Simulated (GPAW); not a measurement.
Computed results, one entry a study.

```cif
data_nah
_symmetry_space_group_name_H-M 'Fm-3m'
_symmetry_Int_Tables_number 225
_cell_length_a 4.8800
_cell_length_b 4.8800
_cell_length_c 4.8800
_cell_angle_alpha 90.000
_cell_angle_beta 90.000
_cell_angle_gamma 90.000
_cell_volume 116.21
loop_
_atom_site_label
_atom_site_type_symbol
_atom_site_symmetry_multiplicity
_atom_site_Wyckoff_symbol
_atom_site_fract_x
_atom_site_fract_y
_atom_site_fract_z
_atom_site_occupancy
Na1 Na 4 a 0.00000 0.00000 0.00000 1
H1 H 4 b 0.50000 0.00000 0.00000 1
_calc_subject 'Dielectric function and optical constants of NaH'
_calc_method 'DFT, LDA, plane-wave PAW (GPAW data sets), scalar-relativistic, RPA, optical limit (and 2 further levels or steps)'
_calc_program 'GPAW 26.7.0'
_calc_settings_of_one_run 'response mesh 14×14×14, line width 0.1 eV, local field cutoff 30 eV, cutoff 500 eV, RPA kernel'
_calc_cost '3 runs, 42 s in all on 1 thread of Arm Neoverse V1, shared host (the runs of this entry)'
_calc_notes 'Excitons and phonon-assisted transitions are missing; LDA gaps are as a rule too small, which pulls the onset down and ε∞ up. Distinct maxima of Im ε, read by a parabola through the highest points, lie at 5.17 eV (9.4), 6.52 eV (4.0), 7.11 eV (2.3) and 8.52 eV (1.6).'
_calc_electronic_dielectric_constant_eps_infinity_mean_over_x_y_and_z_by_symmetry_where_fewer_were_run_rpa '3.07'
_calc_main_peak_of_im_epsilon_first_axis '5.17 eV'
_calc_centre_of_weight_of_the_strongest_loss_peak_in_the_window_first_axis '10.5 eV'
```

```cif
data_mgo
_symmetry_space_group_name_H-M 'Fm-3m'
_symmetry_Int_Tables_number 225
_cell_length_a 4.2170
_cell_length_b 4.2170
_cell_length_c 4.2170
_cell_angle_alpha 90.000
_cell_angle_beta 90.000
_cell_angle_gamma 90.000
_cell_volume 74.99
loop_
_atom_site_label
_atom_site_type_symbol
_atom_site_symmetry_multiplicity
_atom_site_Wyckoff_symbol
_atom_site_fract_x
_atom_site_fract_y
_atom_site_fract_z
_atom_site_occupancy
Mg1 Mg 4 a 0.00000 0.00000 0.00000 1
O1 O 4 b 0.50000 0.00000 0.00000 1
_calc_subject 'Optical response of MgO (Periclase)'
_calc_method 'DFT, LDA, plane-wave PAW (GPAW data sets), scalar-relativistic, RPA, optical limit (and 2 further levels or steps)'
_calc_program 'GPAW 26.7.0'
_calc_settings_of_one_run 'response mesh 16×16×16, line width 0.1 eV, local field cutoff 50 eV, cutoff 500 eV, RPA kernel'
_calc_cost '3 runs, 34 s in all on 1 thread of Arm Neoverse V1, shared host (the runs of this entry)'
_calc_notes 'The database entry behind the starting cell differs from later determinations by our own check (about 0.1 % long). In this version of GPAW the matrix elements of the optical limit are incomplete, which can lower ε − 1 by up to a tenth where first-row anions or d states rule, and shift it by more in d metals. Excitons and phonon-assisted transitions are missing; LDA gaps are as a rule too small, which pulls the onset down and ε∞ up. Distinct maxima of Im ε, read by a parabola through the highest points, lie at 8.41 eV (3.6), 9.66 eV (3.2), 10.49 eV (4.3) and 11.05 eV (4.8).'
_calc_electronic_dielectric_constant_eps_infinity_mean_over_x_y_and_z_by_symmetry_where_fewer_were_run_rpa '3.11'
_calc_main_peak_of_im_epsilon_first_axis '11.1 eV'
_calc_centre_of_weight_of_the_strongest_loss_peak_in_the_window_first_axis '23.4 eV'
```

[Machine, clock and banner lines and Python warnings are left out of the logs.]

[Logs are printed without paths, hosts, clocks, repeated set-up lines and the standing remarks that a program may print on its own settings, such as how far it seeks lower states.]

[Hosts, paths, dates, database ids (printed as entryN), source tags and the programs' standing remarks are cut or masked in the printed files.]
